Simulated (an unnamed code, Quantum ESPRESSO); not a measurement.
**ZrO2 (P4_2/nmc): third-order response**

Aim: Raman and infrared lines of ZrO2 (P4_2/nmc).

Main program and level: Quantum ESPRESSO 8.0 development, patched; DFT LDA, scalar-relativistic, plane waves, PseudoDojo norm-conserving pseudopotentials.

## 1. The starting structure

It takes space group P4_2/nmc (No. 137, tetragonal). Conventional cell: a = 3.596 Å, b = 3.596 Å, c = 5.177 Å, α = 90.00°, β = 90.00°, γ = 90.00°. Nearest to Zr lie 8 O at 2.08 to 2.37 Å. Nearest to O lie 4 Zr at 2.08 to 2.37 Å. Farther neighbours and most contacts between anions are not listed.

## 2. A first look

Before anything dear is run, a loose run with smearing shows whether this is a metal and how far the cell is from rest.

The input, probe.in:

```
&control
   calculation = 'scf'
   prefix = 'x'
   outdir = './tmp'
   pseudo_dir = './pseudo'
   tprnfor = .true.
   tstress = .true.
   verbosity = 'high'
/
&system
   ibrav = 0
   nat = 6
   ntyp = 2
   ecutwfc = 84.0
   occupations = 'smearing'
   smearing = 'gaussian'
   degauss = 0.01
/
&electrons
   conv_thr = 1.0d-07
   mixing_beta = 0.7
   electron_maxstep = 100
/
ATOMIC_SPECIES
 Zr     91.2240  Zr.upf
 O      15.9990  O.upf
CELL_PARAMETERS angstrom
     3.596100000    0.000000000    0.000000000
     0.000000000    3.596100000    0.000000000
     0.000000000    0.000000000    5.177000000
ATOMIC_POSITIONS crystal
 Zr     0.000000000   0.000000000   0.000000000
 Zr     0.500000000   0.500000000   0.500000000
 O      0.000000000   0.500000000   0.203000000
 O      0.000000000   0.500000000   0.703000000
 O      0.500000000   0.000000000   0.297000000
 O      0.500000000   0.000000000   0.797000000
K_POINTS automatic
 6 6 4 0 0 0
```

Launch:

```bash
OMP_NUM_THREADS=1 mpirun -n 16 pw.x -nk 16 -in probe.in > probe.out
```

Output:

```text
[banners, grids, parts of the stress and lines that vanish by symmetry left out]
Program PWSCF v.8.0dev
     Message from routine setup:
     using ibrav=0 with symmetry is DISCOURAGED, use correct ibrav instead
[...]
kinetic-energy cutoff     =      84.0000  Ry
     charge density cutoff     =     336.0000  Ry
     scf convergence threshold =      1.0E-07
[...]
Exchange-correlation= SLA-PW-NOGX-NOGC
                           (   1   4   0   0   0   0   0)
[...]
16 Sym. Ops., with inversion, found ( 8 have fractional translation)
[...]
(     0          1          0      )
                  (     0          0          1      )
[...]
(  0.0000000  1.0000000  0.0000000 )
                  (  0.0000000  0.0000000  1.0000000 )
[...]
(     0         -1          0      )
[...]
number of k points=    30  Gaussian smearing, width (Ry)=  0.0100
[...]
End of self-consistent calculation
[...]
the Fermi energy is    13.4756 ev
!    total energy              =    -335.72329997 Ry
[...]
convergence has been achieved in  11 iterations
[...]
atom    1 type  1   force =     0.00000000    0.00000000   -0.00000000
     atom    2 type  1   force =     0.00000000    0.00000000    0.00000000
     atom    3 type  2   force =     0.00000000    0.00000000   -0.00311832
     atom    4 type  2   force =     0.00000000    0.00000000   -0.00311832
     atom    5 type  2   force =     0.00000000    0.00000000    0.00311832
     atom    6 type  2   force =     0.00000000    0.00000000    0.00311832
[...]
Total force =     0.006237     Total SCF correction =     0.000005
[...]
total   stress  (Ry/bohr**3)                   (kbar)     P=      -78.73
[...]
XML data file, charge density, pseudopotentials, collected wavefunctions

   JOB DONE.
```

The job ended after 6.1 s (16 MPI ranks of Intel Xeon 6975P-C (Granite Rapids), shared host; 92 s of CPU time).

Read from the output:

| Property | Result |
| --- | --- |
| volume per atom | 11.16 Å³ |
| pressure | -7.873 GPa |
| gap on the k-mesh | 3.931 eV |

A gap of 3.9 eV opens on this mesh, so the crystal is taken as an insulator; the start stands at -7.9 GPa.

## 3. Relaxing the cell and atoms

The relaxation runs at a cutoff a fifth above that of the response, since stress converges more slowly with the basis than frequencies do. Forces and stress are brought to rest with tight thresholds.

The input, relax.in:

```
&control
   calculation = 'vc-relax'
   prefix = 'x'
   outdir = './tmp'
   pseudo_dir = './pseudo'
   tprnfor = .true.
   tstress = .true.
   forc_conv_thr = 2.0d-05
   etot_conv_thr = 1.0d-07
   nstep = 40
/
&system
   ibrav = 0
   nat = 6
   ntyp = 2
   ecutwfc = 101
   occupations = 'fixed'
   nbnd = 26
/
&electrons
   conv_thr = 1.0d-11
   mixing_beta = 0.7
   electron_maxstep = 100
/
&ions
/
&cell
   press_conv_thr = 0.2
/
ATOMIC_SPECIES
 Zr     91.2240  Zr.upf
 O      15.9990  O.upf
CELL_PARAMETERS angstrom
     3.596100000    0.000000000    0.000000000
     0.000000000    3.596100000    0.000000000
     0.000000000    0.000000000    5.177000000
ATOMIC_POSITIONS crystal
 Zr     0.000000000   0.000000000   0.000000000
 Zr     0.500000000   0.500000000   0.500000000
 O      0.000000000   0.500000000   0.203000000
 O      0.000000000   0.500000000   0.703000000
 O      0.500000000   0.000000000   0.297000000
 O      0.500000000   0.000000000   0.797000000
K_POINTS automatic
 8 8 6 0 0 0
```

Launch:

```bash
OMP_NUM_THREADS=1 mpirun -n 16 pw.x -nk 16 -in relax.in > relax.out
```

Output:

```text
[banners, grids, parts of the stress and lines that vanish by symmetry left out]
[banner, memory and clock lines left out]
Program PWSCF v.8.0dev

[...]
kinetic-energy cutoff     =     101.0000  Ry
     charge density cutoff     =     404.0000  Ry
     scf convergence threshold =      1.0E-11
[...]
energy convergence thresh.=      1.0E-07
     force convergence thresh. =      2.0E-05
     press convergence thresh. =      2.0E-01
     Exchange-correlation= SLA-PW-NOGX-NOGC
                           (   1   4   0   0   0   0   0)
[...]
16 Sym. Ops., with inversion, found ( 8 have fractional translation)
[...]
number of k points=    60
[...]
c_bands: 1 eigenvalues not converged on the other pools
[...]
c_bands: 6 eigenvalues not converged on the other pools
[...]
End of self-consistent calculation
[...]
highest occupied, lowest unoccupied level (ev):    11.0135   14.9379
!    total energy              =    -335.72339409 Ry
[...]
convergence has been achieved in  18 iterations
[...]
atom    1 type  1   force =     0.00000000    0.00000000    0.00000000
     atom    2 type  1   force =     0.00000000    0.00000000    0.00000000
     atom    3 type  2   force =     0.00000000    0.00000000   -0.00311629
     atom    4 type  2   force =     0.00000000    0.00000000   -0.00311629
     atom    5 type  2   force =     0.00000000    0.00000000    0.00311629
     atom    6 type  2   force =     0.00000000    0.00000000    0.00311629
     Total force =     0.006233     Total SCF correction =     0.000001
[...]
total   stress  (Ry/bohr**3)                   (kbar)     P=      -78.23
[...]
number of bfgs steps    =   0
[...]
CELL_PARAMETERS (angstrom)
[...]
ATOMIC_POSITIONS (crystal)
Zr               0.0000000000        0.0000000000        0.0000000000
Zr               0.5000000000        0.5000000000        0.5000000000
O                0.0000000000        0.5000000000        0.2026814619
O                0.0000000000        0.5000000000        0.7026814619
[...]
New effective cutoffs (rho, wfc):  415.21  103.85
[...]
End of self-consistent calculation
[...]
highest occupied, lowest unoccupied level (ev):    11.6597   15.7158
!    total energy              =    -335.72690709 Ry
[...]
convergence has been achieved in  12 iterations
[...]
atom    1 type  1   force =     0.00000000    0.00000000    0.00000000
     atom    2 type  1   force =     0.00000000    0.00000000    0.00000000
     atom    3 type  2   force =     0.00000000    0.00000000    0.00470625
     atom    4 type  2   force =     0.00000000    0.00000000    0.00470625
     atom    5 type  2   force =     0.00000000    0.00000000   -0.00470625
     atom    6 type  2   force =     0.00000000    0.00000000   -0.00470625
     Total force =     0.009413     Total SCF correction =     0.000000
[...]
total   stress  (Ry/bohr**3)                   (kbar)     P=       23.66
[...]
number of bfgs steps    =   1
[...]
CELL_PARAMETERS (angstrom)
[...]
ATOMIC_POSITIONS (crystal)
[...]
New effective cutoffs (rho, wfc):  412.51  103.18
[...]
End of self-consistent calculation
[...]
highest occupied, lowest unoccupied level (ev):    11.5153   15.5374
!    total energy              =    -335.72725717 Ry
[...]
convergence has been achieved in   9 iterations
[...]
!    total energy              =    -335.72743882 Ry
[...]
convergence has been achieved in  10 iterations
[...]
Total force =     0.002345     Total SCF correction =     0.000000
[...]
total   stress  (Ry/bohr**3)                   (kbar)     P=       -0.54
[...]
number of bfgs steps    =   6
[...]
New effective cutoffs (rho, wfc):  413.92  103.65
[...]
highest occupied, lowest unoccupied level (ev):    11.6094   15.6025
!    total energy              =    -335.72748149 Ry
[...]
convergence has been achieved in  10 iterations
[...]
Total force =     0.000620     Total SCF correction =     0.000000
[...]
total   stress  (Ry/bohr**3)                   (kbar)     P=        0.01
[...]
number of bfgs steps    =   7
[...]
New effective cutoffs (rho, wfc):  414.21  103.72
[...]
highest occupied, lowest unoccupied level (ev):    11.6244   15.6094
!    total energy              =    -335.72748446 Ry
[...]
convergence has been achieved in   8 iterations
[...]
Total force =     0.000036     Total SCF correction =     0.000000
[...]
total   stress  (Ry/bohr**3)                   (kbar)     P=        0.04
[...]
number of bfgs steps    =   8
[...]
CELL_PARAMETERS (angstrom)
[...]
ATOMIC_POSITIONS (crystal)
[...]
New effective cutoffs (rho, wfc):  414.21  103.72
[...]
End of self-consistent calculation
[...]
highest occupied, lowest unoccupied level (ev):    11.6248   15.6095
!    total energy              =    -335.72748447 Ry
[...]
convergence has been achieved in   6 iterations
[...]
atom    5 type  2   force =     0.00000000    0.00000000   -0.00000170
     atom    6 type  2   force =     0.00000000    0.00000000   -0.00000170
     Total force =     0.000003     Total SCF correction =     0.000000
[...]
total   stress  (Ry/bohr**3)                   (kbar)     P=        0.00
[...]
bfgs converged in  10 scf cycles and   9 bfgs steps
[...]
End of BFGS Geometry Optimization
     Final enthalpy           =    -335.7274844726 Ry
     File ./tmp/x.bfgs deleted, as requested
[...]
CELL_PARAMETERS (angstrom)
[...]
ATOMIC_POSITIONS (crystal)
[...]
O                0.5000000000        0.0000000000        0.2926735589
O                0.5000000000        0.0000000000        0.7926735589
[...]
Final scf calculation at the relaxed structure.
[...]
kinetic-energy cutoff     =     101.0000  Ry
     charge density cutoff     =     404.0000  Ry
     scf convergence threshold =      1.0E-13
[...]
press convergence thresh. =      2.0E-01
     Exchange-correlation= SLA-PW-NOGX-NOGC
                           (   1   4   0   0   0   0   0)
[...]
16 Sym. Ops., with inversion, found ( 8 have fractional translation)
[...]
number of k points=    60
[...]
c_bands: 1 eigenvalues not converged on the other pools
[...]
c_bands: 13 eigenvalues not converged on the other pools
[...]
End of self-consistent calculation
[...]
highest occupied, lowest unoccupied level (ev):    11.6248   15.6095
!    total energy              =    -335.72747709 Ry
[...]
convergence has been achieved in  17 iterations
[...]
atom    1 type  1   force =     0.00000000    0.00000000    0.00000000
     atom    2 type  1   force =     0.00000000    0.00000000    0.00000000
     atom    3 type  2   force =     0.00000000    0.00000000    0.00000182
     atom    4 type  2   force =     0.00000000    0.00000000    0.00000182
     atom    5 type  2   force =     0.00000000    0.00000000   -0.00000182
     atom    6 type  2   force =     0.00000000    0.00000000   -0.00000182
     Total force =     0.000004     Total SCF correction =     0.000000
[...]
total   stress  (Ry/bohr**3)                   (kbar)     P=        0.00
[...]
XML data file, charge density, pseudopotentials, collected wavefunctions
```

Run time: 2.1 min. Hardware: 16 MPI ranks.

The steps of the relaxation:

| step | energy less that of the first step (eV) | largest force (eV/Å) | pressure (GPa) | volume (Å³) |
| --- | --- | --- | --- | --- |
| 1 | 0.0000 | 0.0801 | -7.82 | 66.95 |
| 2 | -0.0478 | 0.1210 | 2.37 | 64.31 |
| 3 | -0.0526 | 0.0676 | -0.15 | 64.89 |
| 4 | -0.0530 | 0.0631 | -0.14 | 64.87 |
| 5 | -0.0535 | 0.0560 | -0.12 | 64.84 |
| 6 | -0.0542 | 0.0455 | -0.09 | 64.79 |
| 7 | -0.0550 | 0.0301 | -0.05 | 64.72 |
| 8 | -0.0556 | 0.0080 | 0.00 | 64.62 |
| 9 | -0.0557 | 0.0005 | 0.00 | 64.59 |
| 10 | -0.0557 | 0.0000 | 0.00 | 64.59 |
| 11 | -0.0556 | 0.0000 | 0.00 | 64.59 |

| conventional cell, symmetrised | before | after | change |
| --- | --- | --- | --- |
| a (Å) | 3.596 | 3.556 | -1.1 % |
| b (Å) | 3.596 | 3.556 | -1.1 % |
| c (Å) | 5.177 | 5.108 | -1.3 % |
| volume (Å³/atom) | 11.16 | 10.76 | -3.5 % |

The atoms that moved most (Å, as changes of fractional coordinates times the final cell):

| atom | dx | dy | dz | length |
| --- | --- | --- | --- | --- |
| O4 | 0.000 | 0.000 | 0.022 | 0.022 |
| O6 | 0.000 | 0.000 | -0.022 | 0.022 |
| O5 | 0.000 | 0.000 | -0.022 | 0.022 |
| O3 | 0.000 | 0.000 | 0.022 | 0.022 |

The relaxed structure:

```cif
data_structure
_symmetry_space_group_name_H-M 'P 1'
_symmetry_Int_Tables_number 1
_cell_length_a 3.5560
_cell_length_b 3.5560
_cell_length_c 5.1078
_cell_angle_alpha 90.000
_cell_angle_beta 90.000
_cell_angle_gamma 90.000
_cell_volume 64.59
loop_
_atom_site_label
_atom_site_type_symbol
_atom_site_fract_x
_atom_site_fract_y
_atom_site_fract_z
_atom_site_occupancy
Zr1 Zr 0.00000 0.00000 0.00000 1
Zr2 Zr 0.50000 0.50000 0.50000 1
O3 O 0.00000 0.50000 0.20733 1
O4 O 0.00000 0.50000 0.70733 1
O5 O 0.50000 0.00000 0.29267 1
O6 O 0.50000 0.00000 0.79267 1
```

The last row of the table of steps is pw.x's closing run on a basis chosen anew for the final cell, so its energy can jump.

This step gave:

* volume per atom: 10.76 Å³
* pressure: 3.33e-4 GPa
* gap on the k-mesh: 3.985 eV

The volume changes by -3.5 % from the cell with which this run began.

## 4. Ground state

Perturbation theory inherits every error of the wavefunctions, so the threshold is set near the limit of the arithmetic. With a gap, occupations are fixed, which also allows the response to an electric field.

The input, scf.in:

```
&control
   calculation = 'scf'
   prefix = 'x'
   outdir = './tmp'
   pseudo_dir = './pseudo'
   tprnfor = .true.
   tstress = .true.
/
&system
   ibrav = 0
   nat = 6
   ntyp = 2
   ecutwfc = 84.0
   occupations = 'fixed'
   nbnd = 26
/
&electrons
   conv_thr = 1.0d-12
   mixing_beta = 0.7
   electron_maxstep = 100
/
ATOMIC_SPECIES
 Zr     91.2240  Zr.upf
 O      15.9990  O.upf
CELL_PARAMETERS angstrom
     3.556032985    0.000000000    0.000000000
     0.000000000    3.556032985    0.000000000
     0.000000000    0.000000000    5.107757643
ATOMIC_POSITIONS crystal
 Zr     0.000000000   0.000000000   0.000000000
 Zr     0.500000000   0.500000000   0.500000000
 O      0.000000000   0.500000000   0.207326441
 O      0.000000000   0.500000000   0.707326441
 O      0.500000000   0.000000000   0.292673559
 O      0.500000000   0.000000000   0.792673559
K_POINTS automatic
 8 8 6 0 0 0
```

Launch:

```bash
OMP_NUM_THREADS=1 mpirun -n 16 pw.x -nk 16 -in scf.in > scf.out
```

Output:

```text
[banners, grids, parts of the stress and lines that vanish by symmetry left out]
[banner, memory and clock lines left out]
Program PWSCF v.8.0dev

[...]
kinetic-energy cutoff     =      84.0000  Ry
     charge density cutoff     =     336.0000  Ry
     scf convergence threshold =      1.0E-12
[...]
Exchange-correlation= SLA-PW-NOGX-NOGC
                           (   1   4   0   0   0   0   0)
[...]
16 Sym. Ops., with inversion, found ( 8 have fractional translation)
[...]
number of k points=    60
[...]
c_bands: 10 eigenvalues not converged on the other pools
[...]
c_bands: 1 eigenvalues not converged on the other pools
[...]
End of self-consistent calculation
[...]
highest occupied, lowest unoccupied level (ev):    11.6248   15.6095
!    total energy              =    -335.72739075 Ry
[...]
convergence has been achieved in  17 iterations
[...]
atom    1 type  1   force =     0.00000000    0.00000000    0.00000000
     atom    2 type  1   force =     0.00000000    0.00000000    0.00000000
     atom    3 type  2   force =     0.00000000    0.00000000    0.00000246
     atom    4 type  2   force =     0.00000000    0.00000000    0.00000246
     atom    5 type  2   force =     0.00000000    0.00000000   -0.00000246
     atom    6 type  2   force =     0.00000000    0.00000000   -0.00000246
     Total force =     0.000005     Total SCF correction =     0.000000
[...]
total   stress  (Ry/bohr**3)                   (kbar)     P=       -0.43
[...]
XML data file, charge density, pseudopotentials, collected wavefunctions
```

Wall time 18 s (16 MPI ranks).

Read from the output:

| Quantity | Value |
| --- | --- |
| pressure | -0.04267 GPa |

The cell stands at -0.043 GPa, close enough for phonons.

(Continued in part 2 of 4.)

[Host names and launcher messages were left out of these logs when they were recorded.]

[Logs are printed without paths, hosts, clocks, repeated set-up lines and the standing remarks that a program may print on its own settings, such as how far it seeks lower states.]

[Hosts, paths, dates, database ids (printed as entryN), source tags and the programs' standing remarks are cut or masked in the printed files.]
